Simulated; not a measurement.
**V_Mg in MgO (Fm-3m), charge +1**

Aim: the structure, spin and electronic states of V_Mg in MgO (Fm-3m) with charge +1. The model is a cell of 54 host atoms with 1 Mg taken out.

Method: plane-wave PAW DFT, r2SCAN; relaxation and single points of a defect supercell at fixed charge in a uniform background.

### 1. The structure

The cell holds 53 atoms: 26 Mg and 27 O. Cell: a = 8.925 Å, b = 8.925 Å, c = 8.925 Å, α = 60.0°, β = 60.0°, γ = 60.0°. It derives from MgO (space group Fm-3m). Nearest the centre at fractional (0.667, 0.667, 0.333): O28 at 2.10 Å, O44 at 2.10 Å, O32 at 2.10 Å, O50 at 2.10 Å, O46 at 2.10 Å, O34 at 2.10 Å, Mg35 at 2.98 Å, Mg9 at 2.98 Å. The cell carries charge +1.

Coordinates:

```xyz
53
Lattice="0.0000 6.3112 6.3112 6.3112 0.0000 6.3112 6.3112 6.3112 0.0000" Properties=species:S:1:pos:R:3 pbc="T T T"
Mg    0.0000    0.0000    0.0000
O     2.1037    2.1037    2.1037
Mg    2.1037    2.1037    0.0000
O     4.2075    4.2075    2.1037
Mg    4.2075    4.2075    0.0000
O     6.3112    6.3112    2.1037
Mg    2.1037    0.0000    2.1037
O     4.2075    2.1037    4.2075
Mg    4.2075    2.1037    2.1037
O     6.3112    4.2075    4.2075
Mg    6.3112    4.2075    2.1037
O     8.4150    6.3112    4.2075
Mg    4.2075    0.0000    4.2075
O     6.3112    2.1037    6.3112
Mg    6.3112    2.1037    4.2075
O     8.4150    4.2075    6.3112
Mg    8.4150    4.2075    4.2075
O    10.5187    6.3112    6.3112
Mg    0.0000    2.1037    2.1037
O     2.1037    4.2075    4.2075
Mg    2.1037    4.2075    2.1037
O     4.2075    6.3112    4.2075
Mg    4.2075    6.3112    2.1037
O     6.3112    8.4150    4.2075
Mg    2.1037    2.1037    4.2075
O     4.2075    4.2075    6.3112
Mg    4.2075    4.2075    4.2075
O     6.3112    6.3112    6.3112
Mg    6.3112    6.3112    4.2075
O     8.4150    8.4150    6.3112
Mg    4.2075    2.1037    6.3112
O     6.3112    4.2075    8.4150
Mg    6.3112    4.2075    6.3112
O     8.4150    6.3112    8.4150
Mg    8.4150    6.3112    6.3112
O    10.5187    8.4150    8.4150
Mg    0.0000    4.2075    4.2075
O     2.1037    6.3112    6.3112
Mg    2.1037    6.3112    4.2075
O     4.2075    8.4150    6.3112
Mg    4.2075    8.4150    4.2075
O     6.3112   10.5187    6.3112
Mg    2.1037    4.2075    6.3112
O     4.2075    6.3112    8.4150
Mg    4.2075    6.3112    6.3112
O     6.3112    8.4150    8.4150
Mg    6.3112    8.4150    6.3112
O     8.4150   10.5187    8.4150
Mg    4.2075    4.2075    8.4150
O     6.3112    6.3112   10.5187
O     8.4150    8.4150   10.5187
Mg    8.4150    8.4150    8.4150
O    10.5187   10.5187   10.5187
```

The host's dielectric constants go in as inputs: 3.24 for the electrons alone, 10.37 with the ions, from a response run on this crystal (DFPT, PBEsol) at that run's own cell.

The cell's shortest repeat is 8.9 Å.

Spin is on, and the cell's moment is fixed at 1 μB.

### 2. Relaxing the atoms, r2SCAN

Random displacements of about 0.05 Å break the site symmetry at the start, so that the relaxation can reach a distorted minimum if there is one. Forces are taken at one point at (¼, ¼, ¼). The cell holds 1 electron fewer than the neutral one, with a uniform background that keeps it neutral on the whole. The electron count is odd, so at least one spin is unpaired; this run locks the moment at 1 μB.

qp1_M1.relax/input.yaml reads:

```yaml
crystal:
  lattice:
    - [0.0, 2.10374764, 2.10374764]
    - [2.10374764, 0.0, 2.10374764]
    - [2.10374764, 2.10374764, 0.0]
  atoms:
    - { symbol: Mg, position: [0.0, 0.0, 0.0] }
    - { symbol: O, position: [0.5, 0.5, 0.5] }
  supercell: [3, 3, 3]
  defects: [{ vacancy: 50 }]
total_charge: 1
basis:
  ecutwfc: 500
  xc_grid: 2
hamiltonian:
  xc: r2scan
  pseudopotentials: { kind: paw, paw: { folder: soft_1 } }
kpoints:
  mp_grid: { grid: [1, 1, 1], shift: [0.25, 0.25, 0.25] }
magnetization:
  spin_polarized: true
  initial_magnetization: 1
  spin_locking: { lock_magnetization: hard }
scf:
  occupations: { method: fixed }
  max_iter: 80
output:
  forces: true
  charged_corrections: { epsilon: 3.24, static_epsilon: 10.37 }
relax:
  f_tol: 0.02
  max_steps: 80
  random_displacement: { amplitude: 0.05, seed: 5112 }
checkpoint:
  write: "../qp1_M1.relax.run"
  compress: false
  write_wavefunctions: true
  write_every: 100000
```

Run with:

```console
> dft run input.yaml --threads 4 --pin off --max-ram 15073MiB --backend cpu --events-out ev --progress --plain --runs-dir out
```

Numbers of over 12 decimals in the logs are rounded to 6 here.

Output:

```text
[... repeated set-up lines and file paths are left out, and long positions are rounded to six places ...]
Warning: This run holds its total moment fixed (magnetization.spin_locking.lock_magnetization: hard) and mixes its density by anderson or broyden (scf.mixing.algorithm, typed or taken by auto). [...]
Engine: dft, aarch64-unknown-linux-gnu
Pseudopotentials: kind: paw
Pseudopotential: Mg, paw, valence charge 10, recommended cutoff 500 eV (meta_gga), soft_1/Mg.paw
Pseudopotential: O, paw, valence charge 6, recommended cutoff 500 eV (meta_gga), soft_1/O.paw
Functional definition: r2SCAN
  parameter k0 = 0.174
  parameter k1 = 0.065
  parameter a1 = 4.9479
  exchange = r2scan_x(k0 = k0, k1 = k1, a1 = a1)
  correlation = r2scan_c
Crystal: 53 atoms, lattice volume = 502.776 Å³
Basis set: ecut = 500 eV, 12675 PW (Γ), exchange–correlation on 144×144×144 points (8 copies of the dense FFT grid, shifted against one another)
Bands: 264, of which v1, the nominal top of the filled ones, is band 211 counted from 1 (210 counted from 0)
Symmetry: 1 space group operations
k-points: 1
Non-local potential: Mg, projectors of the file, l = 0: 3, l = 1: 2, l = 2: 1
Non-local potential: O, projectors of the file, l = 0: 2, l = 1: 2, l = 2: 1
PAW form: soft (Blöchl's): semilocal exchange-correlation on the pseudo side does not see the compensation charge
PAW frozen core: Mg, regenerated for the run's functional (the file was generated under x = pbe(κ = 0.804, μ = 0.219515), c = pbe(β = 0.066725))
PAW frozen core: O, regenerated for the run's functional (the file was generated under x = pbe(κ = 0.804, μ = 0.219515), c = pbe(β = 0.066725))
PAW one-centre angular grid: Mg, 302 points (default); XC on 224 Gauss nodes
PAW one-centre angular grid: O, 302 points (default); XC on 160 Gauss nodes
Initial density: superposition of atomic densities (chi_scale 0.1, normalization cell, long waves kept (reshape's long-wave potential 0.28 eV rms))
Starting moments: Σ|m| = 1 μB on 53 of 53 sites
Initial wavefunctions: pseudopotential atomic-orbital guess
Functional: x = r2scan, c = r2scan; τ floored in thin density (d = 2e-4 eV/Å³)
SCF iter   1: F=—  HF=-65516.205203 eV  |F-HF|=—  |Δ(HF+E_count)|=         —  Δρ=5.15e-2 (↑4.44e-2 ↓5.15e-2)  dr2=3.32e1  dr2_τ=5.22e-1  dr2_m=2.82e-1  M=1.000 μB ∫|m|=1.062 μB  β_m=1.20  ethr=3.10e-3  ⟨swp⟩=5.0  Hψ=1514  notcnv=0  defer=102
preconditioner: auto → Resta (q_TF=auto, 2.649 Å⁻¹)  ε∞=3.1  [insulator: Δε(μ)=0.088 eV  Ē_g=16.825 eV  n_scr=168 (ndim 8)  ℏωp=24.2 eV  f_vac=0.002  ε∞_Penn≈3.1]
spin=Collinear: Resta preconditioning applied to the charge; magnetization (m = ρ↑ − ρ↓) channel mixes plain (no charge-response kernel on spin).
SCF iter   2: F=—  HF=-65520.660741 eV  |F-HF|=—  |Δ(HF+E_count)|=    4.46e0  Δρ=3.58e-2 (↑3.53e-2 ↓3.58e-2)  dr2=1.96e1  dr2_τ=2.88e-1  dr2_m=1.79e-1  M=1.000 μB ∫|m|=1.617 μB  β_m=1.20  ethr=3.10e-3  ⟨swp⟩=3.0  Hψ=989  notcnv=0  defer=103  κ⁻¹=1.0e0(r=1)
SCF iter   3: F=—  HF=-65521.110330 eV  |F-HF|=—  |Δ(HF+E_count)|=   4.50e-1  Δρ=2.93e-2 (↑2.93e-2 ↓2.93e-2)  dr2=1.57e1  dr2_τ=1.51e-1  dr2_m=7.93e-2  M=1.000 μB ∫|m|=1.577 μB  β_m=1.20  ethr=3.10e-3  ⟨swp⟩=2.0  Hψ=650  notcnv=0  defer=103  κ⁻¹=3.4e-1(r=2)
SCF iter   4: F=—  HF=-65521.834192 eV  |F-HF|=—  |Δ(HF+E_count)|=   7.24e-1  Δρ=2.43e-2 (↑2.35e-2 ↓2.43e-2)  dr2=8.54e0  dr2_τ=1.32e-1  dr2_m=1.95e-1  M=1.000 μB ∫|m|=1.962 μB  β_m=1.20  ethr=3.10e-3  ⟨swp⟩=2.0  Hψ=436  notcnv=0  defer=103  κ⁻¹=8.6e-2(r=3)
SCF iter   5: F=—  HF=-65523.696268 eV  |F-HF|=—  |Δ(HF+E_count)|=    1.86e0  Δρ=1.48e-2 (↑1.31e-2 ↓1.48e-2)  dr2=3.50e0  dr2_τ=5.31e-2  dr2_m=1.39e-1  M=1.000 μB ∫|m|=2.661 μB  β_m=1.20  ethr=2.03e-3  ⟨swp⟩=2.0  Hψ=661  notcnv=0  defer=103  κ⁻¹=3.1e-2(r=4)
SCF iter   6: F=—  HF=-65524.392912 eV  |F-HF|=—  |Δ(HF+E_count)|=   6.97e-1  Δρ=1.64e-2 (↑1.08e-2 ↓1.64e-2)  dr2=4.13e0  dr2_τ=4.44e-2  dr2_m=1.89e-1  M=1.000 μB ∫|m|=2.687 μB  β_m=1.20  ethr=8.32e-4  ⟨swp⟩=2.0  Hψ=691  notcnv=0  defer=103  κ⁻¹=1.3e-2(r=5)
SCF iter   7: F=—  HF=-65524.335631 eV  |F-HF|=—  |Δ(HF+E_count)|=   5.73e-2  Δρ=1.33e-2 (↑9.55e-3 ↓1.33e-2)  dr2=2.99e0  dr2_τ=2.89e-2  dr2_m=9.68e-2  M=1.000 μB ∫|m|=2.684 μB  β_m=1.20  ethr=8.32e-4  ⟨swp⟩=2.0  Hψ=435  notcnv=0  defer=100  κ⁻¹=7.0e-4(r=6)
SCF iter   8: F=—  HF=-65524.275266 eV  |F-HF|=—  |Δ(HF+E_count)|=   6.04e-2  Δρ=9.98e-3 (↑5.11e-3 ↓9.98e-3)  dr2=8.11e-1  dr2_τ=1.86e-2  dr2_m=1.17e-1  M=1.000 μB ∫|m|=2.750 μB  β_m=1.20  ethr=7.11e-4  ⟨swp⟩=2.0  Hψ=582  notcnv=0  defer=103  κ⁻¹=3.6e-4(r=7)
SCF iter   9: F=—  HF=-65524.374921 eV  |F-HF|=—  |Δ(HF+E_count)|=   9.97e-2  Δρ=5.07e-3 (↑5.07e-3 ↓5.06e-3)  dr2=5.56e-1  dr2_τ=5.26e-3  dr2_m=1.26e-2  M=1.000 μB ∫|m|=2.752 μB  β_m=1.20  ethr=1.93e-4  ⟨swp⟩=2.0  Hψ=692  notcnv=0  defer=103  κ⁻¹=3.6e-4(r=8)
SCF iter  10: F=—  HF=-65524.411440 eV  |F-HF|=—  |Δ(HF+E_count)|=   3.65e-2  Δρ=1.62e-2 (↑4.51e-3 ↓1.62e-2)  dr2=1.70e0  dr2_τ=3.24e-2  dr2_m=3.67e-1  M=1.000 μB ∫|m|=2.985 μB  β_m=1.20  ethr=1.32e-4  ⟨swp⟩=2.0  Hψ=436  notcnv=0  defer=103  κ⁻¹=4.6e-4(r=8)
SCF iter  11: F=—  HF=-65524.447840 eV  |F-HF|=—  |Δ(HF+E_count)|=   3.64e-2  Δρ=1.58e-2 (↑3.85e-3 ↓1.58e-2)  dr2=1.77e0  dr2_τ=2.99e-2  dr2_m=3.15e-1  M=1.000 μB ∫|m|=3.027 μB  β_m=1.20  ethr=1.32e-4  ⟨swp⟩=1.5  Hψ=434  notcnv=0  defer=102  κ⁻¹=2.2e-4(r=8)
SCF iter  12: F=—  HF=-65524.441644 eV  |F-HF|=—  |Δ(HF+E_count)|=   6.20e-3  Δρ=1.14e-2 (↑2.56e-3 ↓1.14e-2)  dr2=9.23e-1  dr2_τ=1.38e-2  dr2_m=1.58e-1  M=1.000 μB ∫|m|=3.024 μB  β_m=1.20  ethr=1.32e-4  ⟨swp⟩=2.0  Hψ=500  notcnv=0  defer=103  κ⁻¹=5.4e-4(r=8)
SCF iter  13: F=—  HF=-65524.450886 eV  |F-HF|=—  |Δ(HF+E_count)|=   9.24e-3  Δρ=7.81e-3 (↑1.82e-3 ↓7.81e-3)  dr2=4.41e-1  dr2_τ=6.08e-3  dr2_m=6.90e-2  M=1.000 μB ∫|m|=3.014 μB  β_m=1.20  ethr=1.32e-4  ⟨swp⟩=2.0  Hψ=435  notcnv=0  defer=101  κ⁻¹=3.9e-4(r=8)
SCF iter  14: F=—  HF=-65524.454296 eV  |F-HF|=—  |Δ(HF+E_count)|=   3.41e-3  Δρ=5.82e-3 (↑1.27e-3 ↓5.82e-3)  dr2=2.47e-1  dr2_τ=3.17e-3  dr2_m=3.60e-2  M=1.000 μB ∫|m|=3.010 μB  β_m=1.20  ethr=1.05e-4  ⟨swp⟩=2.0  Hψ=435  notcnv=0  defer=101  κ⁻¹=9.8e-5(r=8)
SCF iter  15: F=—  HF=-65524.465305 eV  |F-HF|=—  |Δ(HF+E_count)|=   1.10e-2  Δρ=7.88e-3 (↑1.14e-3 ↓7.88e-3)  dr2=4.67e-1  dr2_τ=6.62e-3  dr2_m=7.09e-2  M=1.000 μB ∫|m|=3.042 μB  β_m=1.20  ethr=5.86e-5  ⟨swp⟩=2.0  Hψ=436  notcnv=0  defer=102  κ⁻¹=1.0e-4(r=8)
SCF iter  16: F=—  HF=-65524.471769 eV  |F-HF|=—  |Δ(HF+E_count)|=   6.46e-3  Δρ=6.23e-3 (↑1.01e-3 ↓6.23e-3)  dr2=3.02e-1  dr2_τ=4.19e-3  dr2_m=4.46e-2  M=1.000 μB ∫|m|=3.045 μB  β_m=1.20  ethr=5.86e-5  ⟨swp⟩=2.0  Hψ=436  notcnv=0  defer=103  κ⁻¹=2.2e-4(r=8)
[...]
SCF iter   8: F=—  HF=-65525.563764 eV  |F-HF|=—  |Δ(HF+E_count)|=   2.48e-6  Δρ=2.83e-5 (↑2.83e-5 ↓1.88e-5)  dr2=7.13e-6  dr2_τ=1.16e-7  dr2_m=8.24e-7  M=1.000 μB ∫|m|=2.902 μB  β_m=1.20  ethr=3.27e-9  ⟨swp⟩=2.5  Hψ=678  notcnv=0  defer=96  κ⁻¹=1.0e-5(r=7)
SCF iter   9: F=—  HF=-65525.563764 eV  |F-HF|=—  |Δ(HF+E_count)|=   3.02e-7  Δρ=1.38e-5 (↑1.38e-5 ↓9.79e-6)  dr2=1.65e-6  dr2_τ=2.90e-8  dr2_m=1.60e-7  M=1.000 μB ∫|m|=2.902 μB  β_m=1.20  ethr=1.69e-9  ⟨swp⟩=1.5  Hψ=506  notcnv=0  defer=96  κ⁻¹=5.1e-6(r=8)
SCF iter  10: F=—  HF=-65525.563765 eV  |F-HF|=—  |Δ(HF+E_count)|=   2.49e-7  Δρ=8.93e-6 (↑8.02e-6 ↓8.93e-6)  dr2=9.23e-7  dr2_τ=1.55e-8  dr2_m=9.25e-8  M=1.000 μB ∫|m|=2.902 μB  β_m=1.20  ethr=3.93e-10  ⟨swp⟩=1.5  Hψ=536  notcnv=0  defer=96  κ⁻¹=2.9e-6(r=8)
SCF iter  11: F=—  HF=-65525.563765 eV  |F-HF|=—  |Δ(HF+E_count)|=   1.08e-7  Δρ=6.50e-6 (↑2.39e-6 ↓6.50e-6)  dr2=3.53e-7  dr2_τ=6.95e-9  dr2_m=4.38e-8  M=1.000 μB ∫|m|=2.902 μB  β_m=1.20  ethr=2.19e-10  ⟨swp⟩=2.0  Hψ=617  notcnv=0  defer=96  κ⁻¹=1.8e-6(r=8)
SCF iter  12: F=—  HF=-65525.563765 eV  |F-HF|=—  |Δ(HF+E_count)|=   8.44e-9  Δρ=3.09e-6 (↑2.26e-6 ↓3.09e-6)  dr2=8.82e-8  dr2_τ=2.05e-9  dr2_m=9.95e-9  M=1.000 μB ∫|m|=2.902 μB  β_m=1.20  ethr=2.38e-11  ⟨swp⟩=2.0  Hψ=1251  notcnv=0  κ⁻¹=9.3e-5(r=8)
SCF iter  13: F=-65525.563765 eV  HF=-65525.563765 eV  |F-HF|=1.00e-9  |Δ(HF+E_count)|=   1.85e-8  Δρ=1.29e-6 (↑1.29e-6 ↓1.25e-6)  dr2=1.85e-8  dr2_τ=4.26e-10  dr2_m=1.82e-9  M=1.000 μB ∫|m|=2.902 μB  ethr=2.10e-11  ⟨swp⟩=3.0  Hψ=1143  notcnv=0
SCF 9 converged in 13 iterations: F = -65525.563765 eV  dr2 = 1.85e-8
relax step   9: F+E_penalty+E_count = -65525.56376464 eV  Δ(F+E_penalty+E_count) = -3.003e-4 eV  max|allowed force component| = 1.375e-2 eV/Å  Δτ_max = 0.0037 Å  (13 SCF iters, accepted)
NSCF: frozen V_eff on 1 k-points
the band table was solved once a step of the walk had ended and its energy, with any forces and stress, was formed, with the checks that follow a solve (2250 applications of the Hamiltonian). They found nothing against the state; [...]
iter 1 solved again at ethr=4.35e-12 eV; its pass at ethr=3.10e-3 eV (dr2=1.83e-8 eV) is discarded
SCF iter   1: F=—  HF=-65525.563765 eV  |F-HF|=—  |Δ(HF+E_count)|=         —  Δρ=1.29e-6 (↑1.29e-6 ↓1.26e-6)  dr2=1.86e-8  dr2_τ=4.27e-10  dr2_m=1.82e-9  M=1.000 μB ∫|m|=2.902 μB  β_m=1.20  ethr=4.35e-12  ⟨swp⟩=1.0  Hψ=1468  notcnv=0
SCF iter   2: F=-65525.563765 eV  HF=-65525.563765 eV  |F-HF|=5.09e-9  |Δ(HF+E_count)|=   2.92e-9  Δρ=7.98e-7 (↑7.98e-7 ↓7.00e-7)  dr2=5.98e-9  dr2_τ=1.49e-10  dr2_m=1.60e-10  M=1.000 μB ∫|m|=2.902 μB  ethr=4.35e-12  ⟨swp⟩=2.0  Hψ=955  notcnv=0
SCF 10 converged in 2 iterations: F = -65525.563765 eV  dr2 = 5.98e-9
NSCF: frozen V_eff on 1 k-points
the band table was solved once a step of the walk had ended and its energy, with any forces and stress, was formed, with the checks that follow a solve (1583 applications of the Hamiltonian). They found nothing against the state; [...]
SCF converged after 2 iterations
Stability not checked: this state was not tested for a lower state beside it, because the mixer in use, unlike msr1, does not test its closes by its own steps (another_mixer; see scf.mixing.algorithm and scf.lower_state_search)
Magnetization: 1.0000 μB (211.0000 up, 210.0000 down)
Absolute magnetization: 2.9093 μB (∫|ρ↑−ρ↓|, with the PAW one-centre terms)
Spin contamination: 0.9486 ħ² per cell (⟨S²⟩ above its minimum at these occupations)
Per-site moments (μB) at R_I (Å): [(-0.000970097, 0.846257), (0.137048, 0.868285), (-0.000533747, 0.865042), [... 50 left out ...]
Free energy (F): -65525.563765 eV
Harris-Foulkes:  -65525.563765 eV  (|F-HF|=5.09e-9)
Internal energy: -65525.563765 eV  (E = F + TS)
E sigma→0 (E₀):  -65525.563765 eV
Fermi energy:    7.341112 (↑ 7.341112, ↓ 7.230326) eV
--- Per-component energies (eV) ---
  E_band       = -8297.542316
  E_kinetic    = 6502.407873
  E_local      = -45515.773517  (includes V_loc(G=0)·N_el)
  E_nonlocal   = 6465.785492
  E_hartree    = 15253.884658
  E_xc         = -2621.218764
  E_vxc        = -3777.429659  (∫ρ·V_xc dr)
  E_paw        = -12361.532171  (= ΣΔE_a)
  E_vpaw       = -2722.995027  (= ΣTr[D̂ρ^β])
  E_aug_tail   = 0.007328  (compensation charges beyond the density's cutoff)
  E_vtau       = 242.685683  (kinetic-family band-sum trace: ∫τ·v_τ [+ j·A + Jᵃ·Aᵃ] dr)
  E_ewald      = -33247.580843
  E_core_change = -1.543820  (= ΣΔE_core)
  E_smearing   = -0.000000  (= −TS)
  E_closure    = -0.000000  (closes the sum)
  E_deformation_potential = 17.855230  (in the stress; not in F)
  Σ components = -65525.563765   (vs F -65525.563765, Δ=0.00e0)
--- Forces (eV/Å), atoms counted from 1 ---
  atom   1  Mg     0.00313523    -0.00837784     0.00150522
  atom   2  O     -0.00483934     0.00546777    -0.00016042
  [... 25 atoms left out ...]
  atom  28  O     -0.00362290    -0.00229084    -0.00194851
  [... 3 atoms left out ...]
  atom  32  O     -0.00517378     0.00271239     0.00065728
  [... 1 atom left out ...]
  atom  34  O     -0.00900675    -0.00169396    -0.00125140
  atom  35  Mg     0.00251353     0.00065987    -0.01304402
  [... 3 atoms left out ...]
  atom  39  Mg     0.00249252    -0.00190646     0.00891050
  [... 4 atoms left out ...]
  atom  44  O     -0.00717925    -0.00405006    -0.00513545
  [... 1 atom left out ...]
  atom  46  O     -0.00526223     0.00204918     0.00451638
  atom  47  Mg     0.00116260     0.00202916     0.00468303
  [... 2 atoms left out ...]
  atom  50  O     -0.00096883     0.00474734     0.00755990
  [... 1 atom left out ...]
  atom  52  Mg     0.00512857     0.00732408    -0.00118374
  [... 1 atom left out ...]
  max |Σ_I F_I| component: 2.27e-2 eV/Å
--- Charged-cell corrections in eV (Makov–Payne, q = +1.000 e, ε = 10.370) ---
  F (periodic)     = -65525.563765  (uncorrected; the corrections below are reported, never added to it)
  E_corr1          = +0.252188  (monopole, q²α_M/2εL)
  F Makov-Payne    = -65525.311577  (F + E_corr1; no measured alignment; for a localised charge, not one spread in a band: unchecked)
  no potential alignment in this run, which stands beside a crystal: run the host's input off dft write-host-input, and read the two finished runs by dft place-levels (neither reads a slab, a wire or a sheet, whose cell leaves a vacuum)
--- Band table (eV) ---
  k-point 0 ↑: bands = ["-67.6155", "-67.6059", "-67.6046", "-67.6033", [... 256 left out ...] "20.8319", "20.8855", "20.8876", "20.9897"]
  k-point 0 ↓: bands = ["-67.6159", "-67.6063", "-67.6049", "-67.6036", [... 256 left out ...] "20.8651", "20.9184", "20.9638", "21.0059"]
--- Relaxed structure (9 steps of the walk, 8 accepted, 0 SCFs on fresh bases) ---
  F+E_penalty+E_count = -65525.56376464 eV   max|allowed force component| = 1.375e-2 eV/Å
  atoms:
    - { symbol: Mg, position: [0.002527, 0.002904, -0.001905] }
    - { symbol: O, position: [0.165861, 0.167104, 0.165261] }
    [... 25 atoms left out ...]
    - { symbol: O, position: [0.492009, 0.493228, 0.507447] }
    [... 3 atoms left out ...]
    - { symbol: O, position: [0.490467, 0.842511, 0.158847] }
    [... 1 atom left out ...]
    - { symbol: O, position: [0.489615, 0.843154, 0.510015] }
    - { symbol: Mg, position: [0.338746, 0.669537, 0.660541] }
    [... 3 atoms left out ...]
    - { symbol: Mg, position: [0.664251, -0.004107, 0.334921] }
    [... 4 atoms left out ...]
    - { symbol: O, position: [0.841489, 0.491784, 0.158739] }
    [... 1 atom left out ...]
    - { symbol: O, position: [0.841374, 0.491032, 0.509667] }
    - { symbol: Mg, position: [0.667452, 0.339704, 0.660801] }
    [... 2 atoms left out ...]
    - { symbol: O, position: [0.839515, 0.840870, 0.158522] }
    [... 1 atom left out ...]
    - { symbol: Mg, position: [0.665766, 0.667513, 0.659004] }
    [... 1 atom left out ...]
```

Elapsed: 5.8 min, on 4 threads of Arm Neoverse V1, shared host; peak memory 2.4 GiB.

Relaxation path:

```
step  energy less that of the first step (eV)  largest force component (eV/Å)
   1                                   0.0000                          0.9549
   2                                  -0.6819                          0.5974
   3                                  -1.0499                          0.2532
   4                                  -1.0309                          0.4683
   5                                  -1.0763                          0.0293
   6                                  -1.0769                          0.0323
   7                                  -1.0772                          0.0253
   8                                  -1.0776                          0.0160
   9                                  -1.0779                          0.0138
```

Relaxation step 4 was tried and not accepted.

The atoms that moved most (Å, from the sites as typed, ahead of the random displacement, the mean shift of all atoms taken out):

```
atom      dx      dy      dz  length
 O34   0.125   0.004   0.000   0.125
 O46   0.004   0.118  -0.002   0.118
 O32   0.008  -0.103   0.001   0.103
 O44  -0.102   0.008   0.003   0.103
 O50  -0.004  -0.006   0.090   0.090
 O28   0.004   0.003  -0.090   0.090
Mg52  -0.043  -0.048   0.003   0.064
Mg21  -0.012   0.059  -0.003   0.060
```

The largest force component ends at 0.0138 eV/Å, within the tolerance of 0.02 eV/Å. The energy fell by 1.08 eV, counted from the randomly displaced start.

The atoms nearest to the centre after the run:

```
atom  distance (Å)
 O50         2.190
 O28         2.197
 O44         2.206
 O32         2.213
 O46         2.216
 O34         2.229
Mg52         2.907
Mg47         2.921
Mg35         2.924
 Mg9         2.926
Mg13         2.929
Mg21         2.930
Mg37         2.932
Mg39         2.935
Mg15         2.940
Mg45         2.961
```

[end of part 1 of 2]

[Logs are printed without paths, hosts, clocks, repeated set-up lines and the standing remarks that a program may print on its own settings, such as how far it seeks lower states.]

[Hosts, paths, dates, database ids (printed as entryN), source tags and the programs' standing remarks are cut or masked in the printed files.]

[A defect's name tells the site on which it was built; relaxed atoms can leave that site.]

[For some hosts the program warned that the k-mesh of the response run may be too coarse for force constants and the static dielectric constant; such warnings are not shown here.]
